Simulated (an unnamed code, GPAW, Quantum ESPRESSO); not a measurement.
# Angle-resolved view of monolayer VO2F

Aim: the bands that angle-resolved photoemission would see on monolayer VO2F, and the vacuum level.

Calculated with the unnamed code, Quantum ESPRESSO 7.5 and GPAW 26.7.0; DFT, PBEsol+U, plane-wave PAW, default files, scalar-relativistic, in the first sound run; inputs show where later runs differ.

### 1. The starting structure

Symmetry: Cm, No. 8, monoclinic system. Conventional cell: a = 10.767 Å, b = 3.188 Å, c = 4.241 Å, α = 90.00°, β = 110.37°, γ = 90.00°. Nearest to V lie 3 O at 1.62 to 1.81 Å and 1 F at 1.76 Å. Nearest to F lie 1 V at 1.76 Å. Nearest to O lie 2 V at 1.81 Å. Nearest to O lie 1 V at 1.62 Å. Farther neighbours and most contacts between anions are not listed.

### 2. The crystal that the slab is cut from

The crystal itself, as given and without relaxation, is the reference for what the surface changes.

Contents of input.yaml:

```yaml
crystal:
  lattice:
    - [5.383408, -1.594244, 0.0]
    - [5.383408, 1.594244, 0.0]
    - [-1.476561, 0.0, 3.975826]
  atoms:
    - { symbol: V, position: [0.013001, 0.013001, 0.030661], spin: 2.0 }
    - { symbol: F, position: [0.842663, 0.842663, 0.786225] }
    - { symbol: O, position: [0.585716, 0.585716, 0.98895] }
    - { symbol: O, position: [0.011883, 0.011883, 0.411973] }
magnetization:
  spin_polarized: true
kpoints:
  mp_grid: { grid: [8, 8, 6] }
scf:
  occupations: { method: fermi_dirac, width: 0.02 }
  n_extra_bands: 4
hamiltonian:
  xc: pbesol
  pseudopotentials: { kind: paw }
  hubbard: [{ species: V, l: d, u_eff: 3.25 }]
output:
  forces: true
  stress: true
```

The run is started by

```console
> dft run input.yaml --threads 4 --pin off --max-ram 12288MiB --backend cpu --events-out ev --progress --plain --runs-dir out
```

Numbers of over 12 decimals in the logs are rounded to 6 here.

Output:

```text
Warning: the band count 20 (scf.n_extra_bands) hosts the net moment |M| = 2.0000 μB (N_el = 32) but caps the reachable moment at 2·n_bands − N_el = 8.0000 μB, below the 21 bands that the automatic rule leaves for it — a moment growing past the seed, or the majority channel's smearing tail, pins there with fewer empty majority states than that count leaves; raise or omit scf.n_extra_bands unless the cap is intended
V: projections on atomic orbitals take those of the free atom [Ne] 3s2 3p6 3d3 4s2, of charge +0.00 (hamiltonian.pseudopotentials.projection_atoms); the dataset's partial waves leave at most 5.8e-7 of an orbital's norm unspanned inside its sphere
F: projections on atomic orbitals take those of the free atom [He] 2s2 2p5, of charge +0.00 (hamiltonian.pseudopotentials.projection_atoms); the dataset's partial waves leave at most 1.6e-8 of an orbital's norm unspanned inside its sphere
O: projections on atomic orbitals take those of the free atom [He] 2s2 2p4, of charge +0.00 (hamiltonian.pseudopotentials.projection_atoms); the dataset's partial waves leave at most 1.9e-8 of an orbital's norm unspanned inside its sphere
scf.n_extra_bands = 4 over 16 filled bands (N_el = 32.0): the run solves 20 bands
Engine: dft, aarch64-unknown-linux-gnu
Pseudopotentials: kind: paw
Pseudopotential: V, paw, valence charge 13, recommended cutoff 420 eV (normal), V.paw
Pseudopotential: F, paw, valence charge 7, recommended cutoff 420 eV (normal), F.paw
Pseudopotential: O, paw, valence charge 6, recommended cutoff 420 eV (normal), O.paw
Functional definition: PBEsol
  exchange = pbesol_x
  correlation = pbesol_c
Crystal: 4 atoms, lattice volume = 68.245 Å³
Basis set: ecut = 420 eV, 1331 PW (Γ), exchange–correlation on 80×80×60 points (8 copies of the dense FFT grid, shifted against one another)
Bands: 20, of which v1, the nominal top of the filled ones, is band 16 counted from 1 (15 counted from 0)
Symmetry: 2 space group operations
Space group: Cm (ITA 8), of the structure as read, at distance tolerance 4.1e-5 Å
Magnetic group: BNS 8.32 (UNI 39), of the structure as read, at distance tolerance 4.1e-5 Å
k-points: 114 of 384 (time reversal used)
Non-local potential: V, projectors of the file, l = 0: 3, l = 1: 2, l = 2: 3, l = 3: 1
Non-local potential: F, projectors of the file, l = 0: 2, l = 1: 2, l = 2: 1
Non-local potential: O, projectors of the file, l = 0: 2, l = 1: 2, l = 2: 1
PAW form: soft (Blöchl's): semilocal exchange-correlation on the pseudo side does not see the compensation charge
PAW frozen core: V, regenerated for the run's functional, and the local potential with it (the file was generated under x = pbe(κ = 0.804, μ = 0.219515), c = pbe(β = 0.066725))
PAW frozen core: F, regenerated for the run's functional, and the local potential with it (the file was generated under x = pbe(κ = 0.804, μ = 0.219515), c = pbe(β = 0.066725))
PAW frozen core: O, regenerated for the run's functional, and the local potential with it (the file was generated under x = pbe(κ = 0.804, μ = 0.219515), c = pbe(β = 0.066725))
PAW one-centre angular grid: V, 590 points (default); XC on 64 Gauss nodes
PAW one-centre angular grid: F, 110 points (default); XC on 64 Gauss nodes
PAW one-centre angular grid: O, 110 points (default); XC on 64 Gauss nodes
Initial density: superposition of atomic densities (chi_scale 0.1, normalization cell, long waves kept (reshape's long-wave potential 0.23 eV rms))
Starting moments: Σ|m| = 2 μB on 1 of 4 sites
Initial wavefunctions: pseudopotential atomic-orbital guess
Functional: x = pbesol(κ = 0.804, μ = 0.123457), c = pbesol(β = 0.046)
SCF iter   1: F=—  HF=-4817.949219 eV  |F-HF|=—  |Δ(HF+E_count)|=         —  Δρ=2.51e-1 (↑2.51e-1 ↓2.17e-1)  dr2=2.12e2  dr2_m=3.41e-1  M=1.679 μB ∫|m|=2.547 μB  β_m=1.00  ethr=3.10e-3  ⟨swp⟩=6.2  Hψ=20900  notcnv=0
preconditioner: auto → none  [metal: Δε(μ)=0.004 eV  Ē_g=10.135 eV  σ=0.020 eV  W_gap=0.05  n_scr=12 (ndim 8)  ℏωp=22.0 eV  f_vac=0.223  D(μ)=5.94/eV (n_scr^D=74)  sad-step TF]
SCF iter   2: F=—  HF=-4809.670240 eV  |F-HF|=—  |Δ(HF+E_count)|=    8.28e0  Δρ=1.52e-1 (↑1.52e-1 ↓8.06e-2)  dr2=2.31e1  dr2_m=2.20e0  M=0.000 μB ∫|m|=0.780 μB  β_m=0.30  ethr=3.10e-3  ⟨swp⟩=4.1  Hψ=15599  notcnv=0
SCF iter   3: F=—  HF=-4806.544222 eV  |F-HF|=—  |Δ(HF+E_count)|=    3.13e0  Δρ=8.24e-2 (↑8.24e-2 ↓5.31e-2)  dr2=7.36e0  dr2_m=7.40e-1  M=0.000 μB ∫|m|=1.337 μB  β_m=0.30  ethr=3.10e-3  ⟨swp⟩=3.0  Hψ=11859  notcnv=0
SCF iter   4: F=—  HF=-4806.048552 eV  |F-HF|=—  |Δ(HF+E_count)|=   4.96e-1  Δρ=7.29e-2 (↑7.29e-2 ↓2.84e-2)  dr2=5.35e0  dr2_m=6.23e-1  M=0.000 μB ∫|m|=0.795 μB  β_m=0.30  ethr=3.10e-3  ⟨swp⟩=2.0  Hψ=10043  notcnv=0
SCF iter   5: F=—  HF=-4805.423120 eV  |F-HF|=—  |Δ(HF+E_count)|=   6.25e-1  Δρ=3.18e-2 (↑3.18e-2 ↓1.50e-2)  dr2=5.40e-1  dr2_m=2.60e-1  M=0.000 μB ∫|m|=0.881 μB  β_m=0.30  ethr=3.10e-3  ⟨swp⟩=2.5  Hψ=10901  notcnv=0
SCF iter   6: F=—  HF=-4805.418313 eV  |F-HF|=—  |Δ(HF+E_count)|=   4.81e-3  Δρ=2.09e-2 (↑2.09e-2 ↓1.32e-2)  dr2=1.71e-1  dr2_m=1.54e-1  M=0.000 μB ∫|m|=0.793 μB  β_m=0.30  ethr=1.69e-3  ⟨swp⟩=2.5  Hψ=6488  notcnv=0
SCF iter   7: F=—  HF=-4805.433137 eV  |F-HF|=—  |Δ(HF+E_count)|=   1.48e-2  Δρ=1.31e-2 (↑1.31e-2 ↓1.20e-2)  dr2=1.55e-2  dr2_m=9.36e-2  M=0.000 μB ∫|m|=0.721 μB  β_m=0.30  ethr=5.34e-4  ⟨swp⟩=2.1  Hψ=7562  notcnv=0
Mixer restart at iter 7: flushing history
spin-set hold released at iteration 7 (site moments contracting): the magnetisation degrees of freedom join the quasi-Newton model from the next iteration; the mixer history was flushed
SCF iter   8: F=—  HF=-4805.457918 eV  |F-HF|=—  |Δ(HF+E_count)|=   2.48e-2  Δρ=1.12e-2 (↑8.87e-3 ↓1.12e-2)  dr2=8.01e-3  dr2_m=6.10e-2  M=0.000 μB ∫|m|=0.654 μB  β_m=0.65  ethr=4.84e-5  ⟨swp⟩=2.3  Hψ=7865  notcnv=0
SCF iter   9: F=—  HF=-4805.584099 eV  |F-HF|=—  |Δ(HF+E_count)|=   1.26e-1  Δρ=2.14e-2 (↑2.14e-2 ↓8.27e-3)  dr2=6.65e-1  dr2_m=3.10e-2  M=0.000 μB ∫|m|=0.408 μB  β_m=0.17  ethr=2.50e-5  ⟨swp⟩=3.4  Hψ=12070  notcnv=0  recentre
[...]
SCF iter  17: F=—  HF=-4805.526438 eV  |F-HF|=—  |Δ(HF+E_count)|=   7.93e-9  Δρ=4.26e-5 (↑3.34e-5 ↓4.26e-5)  dr2=3.23e-6  dr2_m=1.77e-7  M=0.000 μB ∫|m|=0.001 μB  β_m=0.70  ethr=8.10e-9  ⟨swp⟩=2.0  Hψ=7978  notcnv=0
SCF iter  18: F=—  HF=-4805.526438 eV  |F-HF|=—  |Δ(HF+E_count)|=   1.41e-7  Δρ=2.35e-5 (↑2.35e-5 ↓1.39e-5)  dr2=9.22e-7  dr2_m=2.96e-8  M=0.000 μB ∫|m|=0.000 μB  β_m=0.53  ethr=8.10e-9  ⟨swp⟩=2.1  Hψ=6790  notcnv=0
SCF iter  19: F=—  HF=-4805.526438 eV  |F-HF|=—  |Δ(HF+E_count)|=   1.20e-7  Δρ=1.33e-5 (↑9.47e-6 ↓1.33e-5)  dr2=3.17e-7  dr2_m=2.10e-8  M=0.000 μB ∫|m|=0.000 μB  β_m=0.46  ethr=2.88e-9  ⟨swp⟩=2.0  Hψ=6799  notcnv=0
iter 20 did not close the SCF: its close was put off for a magnetic moment that had not settled (scf_convergence_deferred on its scf_iter line)
SCF iter  20: F=-4805.526437 eV  HF=-4805.526438 eV  |F-HF|=2.38e-8  |Δ(HF+E_count)|=   1.80e-8  Δρ=6.53e-6 (↑2.83e-6 ↓6.53e-6)  dr2=3.44e-8  dr2_m=8.12e-9  M=0.000 μB ∫|m|=0.000 μB  β_m=0.61  ethr=3.13e-10  ⟨swp⟩=2.5  Hψ=14215  notcnv=0
iter 21 did not close the SCF: its close was put off for a magnetic moment that had not settled (scf_convergence_deferred on its scf_iter line)
SCF iter  21: F=-4805.526438 eV  HF=-4805.526438 eV  |F-HF|=2.19e-9  |Δ(HF+E_count)|=   6.32e-9  Δρ=1.78e-6 (↑1.14e-6 ↓1.78e-6)  dr2=3.15e-9  dr2_m=7.42e-10  M=0.000 μB ∫|m|=0.000 μB  β_m=0.64  ethr=1.08e-10  ⟨swp⟩=1.9  Hψ=13262  notcnv=0
iter 22 did not close the SCF: its close was put off for a magnetic moment that had not settled (scf_convergence_deferred on its scf_iter line)
SCF iter  22: F=-4805.526438 eV  HF=-4805.526438 eV  |F-HF|=6.69e-10  |Δ(HF+E_count)|=  6.88e-10  Δρ=6.59e-7 (↑6.59e-7 ↓6.13e-7)  dr2=7.70e-10  dr2_m=6.17e-11  M=0.000 μB ∫|m|=0.000 μB  β_m=0.54  ethr=9.83e-12  ⟨swp⟩=1.0  Hψ=12331  notcnv=0
SCF iter  23: F=-4805.526438 eV  HF=-4805.526438 eV  |F-HF|=1.62e-10  |Δ(HF+E_count)|=  6.91e-11  Δρ=4.23e-7 (↑2.94e-7 ↓4.23e-7)  dr2=1.97e-10  dr2_m=2.91e-11  M=0.000 μB ∫|m|=0.000 μB  ethr=2.41e-12  ⟨swp⟩=1.0  Hψ=12765  notcnv=0
SCF 1 converged in 23 iterations: F = -4805.526438 eV  dr2 = 1.97e-10
  greatest PAW one-centre occupation: 1.000 electrons in one spin orbital (limit 2), on the V atom at site 0 (counted from 0), in its partial waves of l = 0
WARN: the starting moments were not kept: the SCF closed with an absolute magnetisation of 7.1e-6 μB, where they sum to 2 μB in size (1 site). That is at most 0.1 of that sum. Measured as dr2_m measures the in/out step, that magnetisation stands 1.9e-11 eV from none, at or under the dr2_threshold of 1.0e-7 eV: it is no larger than a step whose dr2_m would equal this threshold. The system may hold no moment; this SCF  [...]
SCF converged after 23 iterations
Magnetization: 0.0000 μB (16.0000 up, 16.0000 down)
Absolute magnetization: 0.0000 μB (∫|ρ↑−ρ↓|, with the PAW one-centre terms)
Spin contamination: 0.0000 ħ² per cell (⟨S²⟩ above its minimum at these occupations)
Per-site moments (μB) at R_I (Å): [(1.2344211380302745e-6, 0.668842), (-7.132548542941441e-7, 0.727967), (-2.7809971101036423e-7, 0.747330), (-1.4088484916700964e-6, 0.668842)]
Free energy (F): -4805.526438 eV
Harris-Foulkes:  -4805.526438 eV  (|F-HF|=1.62e-10)
Internal energy: -4805.526438 eV  (E = F + TS)
E sigma→0 (E₀):  -4805.526438 eV
Fermi energy:    1.838573 eV
--- Per-component energies (eV) ---
  E_band       = -490.905783
  E_kinetic    = 882.892228
  E_local      = -3841.328199  (includes V_loc(G=0)·N_el)
  E_nonlocal   = 119.600107
  E_hartree    = 1560.486346
  E_xc         = -350.149570
  E_vxc        = -448.119403  (∫ρ·V_xc dr)
  E_hubbard    = 3.489807  (on-site DFT+U / exact-exchange correction)
  E_vhub       = 1.816484  (the Hubbard potential's part of the band-sum identity)
  E_paw        = -1579.492315  (= ΣΔE_a)
  E_vpaw       = -326.746757  (= ΣTr[D̂ρ^β])
  E_aug_tail   = 0.007006  (compensation charges beyond the density's cutoff)
  E_ewald      = -1601.294543
  E_core_change = 0.262698  (= ΣΔE_core)
  E_smearing   = -0.000000  (= −TS)
  E_closure    = 0.000000  (closes the sum)
  Σ components = -4805.526438   (vs F -4805.526438, Δ=0.00e0)
--- Forces (eV/Å), atoms counted from 1 ---
  atom   1  V     -0.65632307    -0.00000000     0.79309209
  atom   2  F      0.87483032    -0.00000000     0.53203286
  atom   3  O     -0.77701359    -0.00000000     0.15583487
  atom   4  O      0.55850970     0.00000000    -1.48095190
  max |Σ_I F_I| component: 7.93e-6 eV/Å
--- Stress (GPa, compression-positive) ---
       -5.213048      -0.000000       0.580752
       -0.000000      -5.655583       0.000000
        0.580752       0.000000      -7.262727
  P = ⅓ Tr σ = -6.0438 GPa (-60.438 kbar)
Occupation matrices written to <dir>
```

Elapsed: 22 s, on 4 threads of Arm Neoverse V1, shared host; peak memory 0.72 GiB.

In the SCF lines HF is the Harris–Foulkes energy and dr2 the Hartree energy of the density residual, in eV; the loop may stop once dr2 is under the threshold and the program's other checks hold. Hψ counts applications of the Hamiltonian.

This step gave:

```
free energy         : -4805.5264 eV
Fermi energy        : 1.839 eV
gap by band count   : 2.500 eV
symmetry operations : 2
pressure            : -6.044 GPa
```

The starting moments died away, so the state found is non-magnetic.

[end of part 1 of 10]

[Logs are printed without paths, hosts, clocks, repeated set-up lines and the standing remarks that a program may print on its own settings, such as how far it seeks lower states.]

[Hosts, paths, dates, database ids (printed as entryN), source tags and the programs' standing remarks are cut or masked in the printed files.]

[Maps of the electrostatic potential energy from the unnamed code leave out the sawtooth potential of an applied field or a dipole correction, so their vacuum need not be flat; work functions include it.]
